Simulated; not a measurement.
# Optical response of CsPbBr3

Aim: the dielectric function of CsPbBr3, and the optical constants that follow from it.

Calculated with an electronic-structure code; DFT, PBE, plane-wave PAW, default files, scalar-relativistic, independent-particle optical response without local fields.

Report form: the programs' logs are mostly left out.

In doubt: the program warns that the response may not be converged on this k-mesh (step 4), which bears on dielectric and field responses.

## 1. The structure

The structure is cubic, space group Pm-3m (No. 221). Conventional cell: a = 5.870 Å, b = 5.870 Å, c = 5.870 Å, α = 90.00°, β = 90.00°, γ = 90.00°. Nearest to Pb lie 6 Br at 2.94 Å. Nearest to Cs lie 12 Br at 4.15 Å. Nearest to Br lie 2 Pb at 2.94 Å and 4 Cs at 4.15 Å. Farther neighbours and most contacts between anions are not listed.

## 2. Ground state and bands

The self-consistent density comes first; it also tells whether there is a gap, which decides the occupations and the need for a Drude term.

This step: DFT, PBE, plane-wave PAW, default files, scalar-relativistic, ground state.

input.yaml

```yaml
crystal:
  lattice:
    - [5.87, 0.0, 0.0]
    - [0.0, 5.87, 0.0]
    - [0.0, 0.0, 5.87]
  atoms:
    - { symbol: Pb, position: [0.5, 0.5, 0.5] }
    - { symbol: Cs, position: [0.0, 0.0, 0.0] }
    - { symbol: Br, position: [0.5, 0.5, 0.0] }
    - { symbol: Br, position: [0.5, 0.0, 0.5] }
    - { symbol: Br, position: [0.0, 0.5, 0.5] }
kpoints:
  mp_grid: { grid: [4, 4, 4] }
  band_path:
    path:
      - [[0.0, 0.0, 0.0], [0.0, 0.5, 0.0], [0.5, 0.5, 0.0], [0.0, 0.0, 0.0], [0.5, 0.5, 0.5], [0.0, 0.5, 0.0]]
      - [[0.5, 0.5, 0.0], [0.5, 0.5, 0.5]]
    npoints: 10
scf:
  occupations: { method: fermi_dirac, width: 0.05 }
  n_extra_bands: 9
hamiltonian:
  xc: pbe
  pseudopotentials: { kind: paw }
output:
  forces: true
  stress: true
  populations: true
  write_bands: true
  write_density: true
  write_potential: true
  elf: true
  volumetric_format: npy
```

Command:

```console
> dft run input.yaml --threads 4 --pin off --max-ram 8192MiB --backend cpu --events-out ev --progress --plain --runs-dir out
```

Wall time 4.1 s (4 threads of Arm Neoverse V1, shared host); peak memory 0.57 GiB; 15 s of CPU time.

Numbers from this step:

| Property | Result |
| --- | --- |
| free energy | -25933.1846 eV |
| Fermi energy | 4.580 eV |
| gap by band count | 1.522 eV |
| electrons | 44 |
| symmetry operations | 48 |
| pressure | 1.559 GPa |
| volume | 202.3 Å³ |
| gap on the path | 1.522 eV |
| least direct gap on the path | 1.522 eV |

There is a gap, 1.52 eV on the path, so no carriers' term is needed. The cell is left with a pressure of 1.6 GPa, as it stands unrelaxed at this level.

The electronic bands at the labelled points (eV, zero at the Fermi level; v1 is the highest filled band, c1 the lowest empty one):

```
    point     v4     v3     v2     v1    c1    c2    c3    c4
        Γ  -2.92  -2.81  -2.81  -2.81  2.25  3.34  3.34  4.09
  halfway  -2.99  -2.86  -2.86  -2.77  2.82  3.56  3.74  3.78
        X  -3.05  -2.91  -2.91  -2.18  1.83  3.69  4.31  4.36
  halfway  -3.02  -2.94  -2.66  -2.01  1.58  3.06  4.15  4.30
        M  -3.15  -3.03  -2.45  -1.44  1.34  1.34  4.13  4.41
  halfway  -2.95  -2.91  -2.69  -2.69  3.08  3.22  3.54  4.07
        Γ  -2.92  -2.81  -2.81  -2.81  2.25  3.34  3.34  4.09
  halfway  -2.71  -2.70  -2.70  -2.69  2.93  2.93  2.94  3.78
        R  -2.44  -2.44  -2.44  -0.73  0.79  0.79  0.79  3.74
  halfway  -2.77  -2.72  -2.61  -1.88  1.33  2.73  2.81  4.07
        X  -3.05  -2.91  -2.91  -2.18  1.83  3.69  4.31  4.36
jump to M  -3.15  -3.03  -2.45  -1.44  1.34  1.34  4.13  4.41
  halfway  -2.71  -2.71  -2.44  -1.30  1.07  1.07  2.55  4.18
        R  -2.44  -2.44  -2.44  -0.73  0.79  0.79  0.79  3.74
```

ELF in the ac plane at fractional y = 0.500, with atoms of Pb and Br within 0.2 Å of it. It is the smooth field of the valence electrons, not physical close to the nuclei.

Ten even steps from '_' (0.00) to '@' (0.87), each cell a mean:
```
______==%%@@@@::__++@@@@**::____
______::**%%@@%%##@@@@%%==______
::..____::++##%%%%%%##==..____::
##++::____..----==--::..__..==**
@@%%**::__..::----::::....==%%@@
@@@@%%==..::========--::::##@@@@
==##@@**::--==::..--==::--%%@@++
__--@@**::==--____..==--==%%##__
__++@@**::==--____::==----%%%%::
%%@@@@++::--==----====::--##@@@@
@@@@##--..::--====--::....++%%@@
%%##==..__..::::::::..____::**%%
==--..__..--++******==::____::==
..____..==##@@@@@@@@%%**::______
______--##@@@@++--##@@%%++..____
____..==%%@@%%____==@@@@##::____
```
Atoms in or near the plane, at fractional coordinates: Pb at (0.50, 0.50), Br at (0.50, 0.00), Br at (0.00, 0.50).

Electrostatic potential energy in the ac plane at fractional y = 0.500, with atoms of Pb and Br within 0.2 Å of it. With pseudopotentials it is smooth inside the atoms' cores, unlike the true potential.

Ten even steps from '_' (-68 eV) to '@' (8 eV), each cell a mean:
```
@@@@@@@@@@%%==____..**@@@@@@@@@@
@@@@@@@@@@@@##==--++%%@@@@@@@@@@
@@@@@@@@@@@@@@%%%%%%@@@@@@@@@@@@
@@@@@@@@@@@@@@@@@@@@@@@@@@@@@@@@
@@@@@@@@@@@@@@%%%%%%@@@@@@@@@@@@
**##@@@@@@%%##++++**%%@@@@@@%%**
__--##@@@@##========**%%@@%%++..
____**@@@@##==++**==++%%@@%%--__
__..**@@@@##====++==++%%@@%%==__
--++%%@@@@%%**======##@@@@@@##==
%%@@@@@@@@@@%%######%%@@@@@@@@%%
@@@@@@@@@@@@@@@@@@@@@@@@@@@@@@@@
@@@@@@@@@@@@@@@@@@@@@@@@@@@@@@@@
@@@@@@@@@@@@%%****##@@@@@@@@@@@@
@@@@@@@@@@@@++..__--##@@@@@@@@@@
@@@@@@@@@@%%--______**@@@@@@@@@@
```
Atoms in or near the plane, at fractional coordinates: Pb at (0.50, 0.50), Br at (0.50, 0.00), Br at (0.00, 0.50).

## 3. Spectrum

With the density converged, the vertical transitions are summed over the zone.

This step: DFT, PBE, plane-wave PAW, default files, scalar-relativistic, independent-particle optical response without local fields.

input.yaml, the sections that differ from step 2:

```yaml
kpoints:
  mp_grid: { grid: [4, 4, 4] }
scf:
  occupations: { method: fixed }
output:
  optics:
    e_range: [0, 20]
    de: 0.05
    sigma: 0.1
    nscf_kmesh: { grid: [4, 4, 4] }
    bands: { spectra_wanted_up_to: 20 }
# crystal, hamiltonian: as in step 2
```

It took 24 s on 4 threads; peak memory 1.2 GiB.

This step gave:

* electronic dielectric constant ε∞, mean over x, y and z (by symmetry where fewer were run): 5.131
* absorption onset, first axis (α over 10⁴ cm⁻¹, or the direct gap if that lies higher): 1.568 eV
* main peak of Im epsilon, first axis: 3.945 eV
* photocurrent from vertical transitions in a film 500 nm thick on a perfect mirror (two passes), AM1.5G, no front reflection, all carriers collected: 26.24 mA/cm²
* least direct gap on the mesh: 1.522 eV
* bands summed: 101
* spectra valid up to: 26.54 eV
* program's estimate of the k-sum error in Im epsilon: 0.2 %
* electrons in the f-sum: 40.13

The Im ε, any direction has structure finer than the step of the table below, so its rows give means over 0.5 eV, whole bins alone (the curve runs from 0 to 20 eV). Peaks (eV: height): 3.95: 5.71, 7.20: 4.45, 9.95: 3.61, 13.65: 3.13, 14.25: 3.42.

The Im ε, any direction by photon energy; means over each step:

photon energy (eV), Im ε, any direction and a bar:
```
      1.0       0.00 
      1.5       0.24 #
      2.0       1.17 #######
      2.5       2.42 ##############
      3.0       4.20 ########################
      3.5       4.63 ###########################
      4.0       5.22 ##############################
      4.5       4.24 ########################
      5.0       2.70 ################
      5.5       2.53 ###############
      6.0       1.99 ###########
      6.5       2.55 ###############
      7.0       3.38 ###################
      7.5       3.78 ######################
      8.0       2.37 ##############
      8.5       1.74 ##########
      9.0       1.90 ###########
      9.5       2.44 ##############
     10.0       3.27 ###################
     10.5       2.18 #############
     11.0       2.07 ############
     11.5       1.81 ##########
     12.0       1.48 ########
     12.5       1.58 #########
     13.0       2.34 #############
     13.5       2.74 ################
     14.0       2.60 ###############
     14.5       2.26 #############
     15.0       1.02 ######
     15.5       0.95 #####
     16.0       0.97 ######
     16.5       0.79 #####
     17.0       0.65 ####
     17.5       0.57 ###
     18.0       0.48 ###
     18.5       0.49 ###
     19.0       0.60 ###
     19.5       0.52 ###
```

The Re ε, any direction by photon energy:

photon energy (eV), Re ε, any direction and a bar from the least value:
```
        0       5.13 ########################
        1       5.45 #########################
        2       6.62 ##############################
        3       5.70 ##########################
        4       2.87 ###############
        5       1.55 #########
        6       2.23 ############
        7       3.37 #################
        8       0.85 ######
        9       1.88 ##########
       10       0.75 ######
       11       0.71 ######
       12       0.81 ######
       13       1.41 #########
       14       0.41 ####
       15      -0.65 
       16      -0.08 ##
       17      -0.02 ###
       18       0.20 ####
       19       0.33 ####
       20       0.32 ####
```

The reflectivity at normal incidence, any direction has structure finer than the step of the table below, so its rows give means over 0.5 eV, whole bins alone (the curve runs from 0 to 20 eV). Peaks (eV: height): 3.95: 26.1, 7.50: 24.5, 10.10: 23.6, 11.35: 17.6, 13.75: 23.9, 14.55: 42.2, 16.20: 26.5.

Reflectivity at normal incidence, any direction against photon energy; means over each step:

photon energy (eV), reflectivity at normal incidence, any direction (%) and a bar from the least value:
```
      0.5       15.3 #######
      1.0       16.1 ########
      1.5       18.2 ##########
      2.0       19.9 ############
      2.5       22.2 ##############
      3.0       23.3 ###############
      3.5       23.2 ###############
      4.0       24.7 #################
      4.5       22.7 ###############
      5.0       14.9 #######
      5.5       13.4 #####
      6.0       10.6 ##
      6.5       13.7 ######
      7.0       17.5 #########
      7.5       23.4 ###############
      8.0       15.7 ########
      8.5       10.7 ##
      9.0        9.8 ##
      9.5       12.8 #####
     10.0       21.1 #############
     10.5       16.1 ########
     11.0       14.2 ######
     11.5       14.9 #######
     12.0        9.5 #
     12.5        8.3 
     13.0       13.3 #####
     13.5       18.4 ##########
     14.0       20.6 ############
     14.5       38.0 ##############################
     15.0       35.9 ############################
     15.5       23.0 ###############
     16.0       21.8 ##############
     16.5       21.4 #############
     17.0       19.3 ###########
     17.5       18.3 ##########
     18.0       11.9 ####
     18.5        8.5 
     19.0        8.6 
     19.5        9.9 ##
```

Table of loss function −Im 1/ε at q → 0, any direction by energy loss; read off at these points:

```
energy loss (eV)  loss function −Im 1/ε at q → 0, any direction
            1.00                                              0
            1.50                                        0.00324
            2.00                                         0.0257
            2.50                                         0.0416
            3.00                                         0.0842
            3.50                                          0.104
            4.00                                          0.141
            4.50                                          0.211
            5.00                                          0.284
            5.50                                          0.240
            6.00                                          0.219
            6.50                                          0.179
            7.00                                          0.148
            7.50                                          0.248
            8.00                                          0.388
            8.50                                          0.491
            9.00                                          0.266
            9.50                                          0.241
           10.00                                          0.267
           10.50                                          0.420
           11.00                                          0.450
           11.50                                          0.559
           11.70                                          0.598
           12.00                                          0.498
           12.50                                          0.383
           13.00                                          0.302
           13.50                                          0.326
           14.00                                          0.432
           14.50                                          0.317
           15.00                                          0.710
           15.50                                          0.954
           16.00                                          0.953
           16.50                                           1.21
           17.00                                           1.56
           17.50                                           1.77
           17.70                                           2.06
           18.00                                           1.80
           18.35                                           1.75
           18.50                                           1.43
           19.00                                           1.27
           19.50                                           1.61
           20.00                                           1.45
```

Values under 1 per cm are given as 1. Absorption coefficient, any direction against photon energy:

photon energy (eV), log10 absorption coefficient, any direction (1/cm) and a bar:
```
     0.00        0.0 
     1.00        0.0 
     2.00        4.7 #######################
     3.00        5.4 ##########################
     4.00        5.7 ############################
     5.00        5.6 ###########################
     6.00        5.5 ###########################
     7.00        5.7 ############################
     8.00        5.9 #############################
     9.00        5.8 ############################
    10.00        6.1 ##############################
    11.00        6.0 #############################
    12.00        5.9 #############################
    13.00        6.1 #############################
    14.00        6.1 ##############################
    15.00        6.2 ##############################
    16.00        6.1 ##############################
    17.00        6.0 #############################
    18.00        5.9 #############################
    19.00        5.9 #############################
    20.00        5.9 #############################
```

Optical constants at common wavelengths, from n + ik = √ε:

```
wavelength (nm)     n      k  R (%)        1/α
           1550  2.31  0.000   15.6  over 1 mm
           1064  2.37  0.000   16.5  over 1 mm
            800  2.52  0.052   18.7     1.2 µm
            405  2.50  0.843   22.8      38 nm
            365  2.43  0.927   23.0      31 nm
            308  2.10  1.302   25.7      19 nm
            193  1.84  0.685   13.7      22 nm
```

A polished face would reflect 21 % of daylight and look grey (CIE x = 0.299, y = 0.314 under D65).

The f-sum over the summed bands holds 40.1 of the cell's 44 electrons outside the frozen cores. Up to 20 eV the strength has a mean oscillator energy of 7.2 eV, well above the main peak, so higher transitions carry much of it.

## 4. Static response with local fields

A static field by perturbation theory: the induced potential is included, and the Born charges come with it.

This step: DFT, PBE, plane-wave PAW, default files, scalar-relativistic, static field response by perturbation theory with local fields.

Changes to input.yaml since step 3:

```diff
@@ -18,8 +18,2 @@
   pseudopotentials: { kind: paw }
-output:
-  optics:
-    e_range: [0, 20]
-    de: 0.05
-    sigma: 0.1
-    nscf_kmesh: { grid: [4, 4, 4] }
-    bands: { spectra_wanted_up_to: 20 }
+dielectric: {}
```

Run time: 32 s. Hardware: 4 threads; peak memory 0.89 GiB; 2 min of CPU time.

Numbers from this step:

* electronic dielectric constant ε∞, mean over x, y and z (by symmetry where fewer were run): 4.716

ε∞ with local fields:

```
4.72 0.00 0.00
0.00 4.72 0.00
0.00 0.00 4.72
```

Diagonal elements. Born, by row:

```
atom  Z*xx (e)  Z*yy (e)  Z*zz (e)
 Pb1     4.286     4.286     4.286
 Cs2     1.334     1.334     1.334
 Br3    -0.735    -0.735     -4.15
 Br4    -0.735     -4.15    -0.735
 Br5     -4.15    -0.735    -0.735
```

Mean Born charges are Pb +4.29, Cs +1.33 and Br -1.87, against formal valences of +2, +1 and -1. That of Pb exceeds its valence by 114 %, the mark of charge moving along hybridised bonds as the atoms shift.

## 5. Results

```yaml
gap_on_the_path: 1.52 eV
least_direct_gap_on_the_path: 1.52 eV
electronic_dielectric_constant_eps_infinity_mean_over_x_y_and_z_by_symmetry_where_fewer_were_run_independent_particles: 5.13
absorption_onset_first_axis_alpha_over_1e4_cm_minus1_or_the_direct_gap_if_that_lies_higher: 1.57 eV
main_peak_of_im_epsilon_first_axis: 3.94 eV
photocurrent_from_vertical_transitions_in_a_film_500_nm_thick_on_a_perfect_mirror_two_passes_am1p5g_no_front_reflection_all_carriers_collected: 26.2 mA/cm²
electronic_dielectric_constant_eps_infinity_mean_over_x_y_and_z_by_symmetry_where_fewer_were_run_static_response_with_local_fields: 4.72
```

In words: At this level (PBE, independent particles) CsPbBr3 has ε∞ = 5.13 (4.72 with local fields) and n = 2.31 at 1550 nm; absorption sets in near 1.6 eV, and Im ε peaks at 3.9 eV. The gap on the path is direct, 1.52 eV. The absorption coefficient passes 10⁴ cm⁻¹ at 1.57 eV, in the infrared, so it absorbs across the visible. Distinct maxima of Im ε, read by a parabola through the highest points, lie at 3.94 eV (5.7), 7.21 eV (4.5), 9.95 eV (3.6) and 14.25 eV (3.4). The f-sum over the summed bands holds 40.1 of the cell's 44 electrons outside the frozen cores. Up to 20 eV the strength has a mean oscillator energy of 7.2 eV, well above the main peak, so higher transitions carry much of it. A polished face would reflect 21 % of daylight and look grey (CIE x = 0.299, y = 0.314 under D65). With local fields and the functional's kernel the static response is 4.72 against 5.13 for independent particles (-8 %). In the base spectrum excitons and phonon-assisted transitions are missing, and so are local fields; PBE gaps are as a rule too small, which pulls the onset down and ε∞ up, while the missing spin-orbit coupling works the other way with such heavy atoms. In the base run ε includes the program's bounded estimate of what the bands above those summed add. Spin-orbit coupling is left out although heavy atoms are present.

[Logs are printed without paths, hosts, clocks, repeated set-up lines and the standing remarks that a program may print on its own settings, such as how far it seeks lower states.]

[Hosts, paths, dates, database ids (printed as entryN), source tags and the programs' standing remarks are cut or masked in the printed files.]
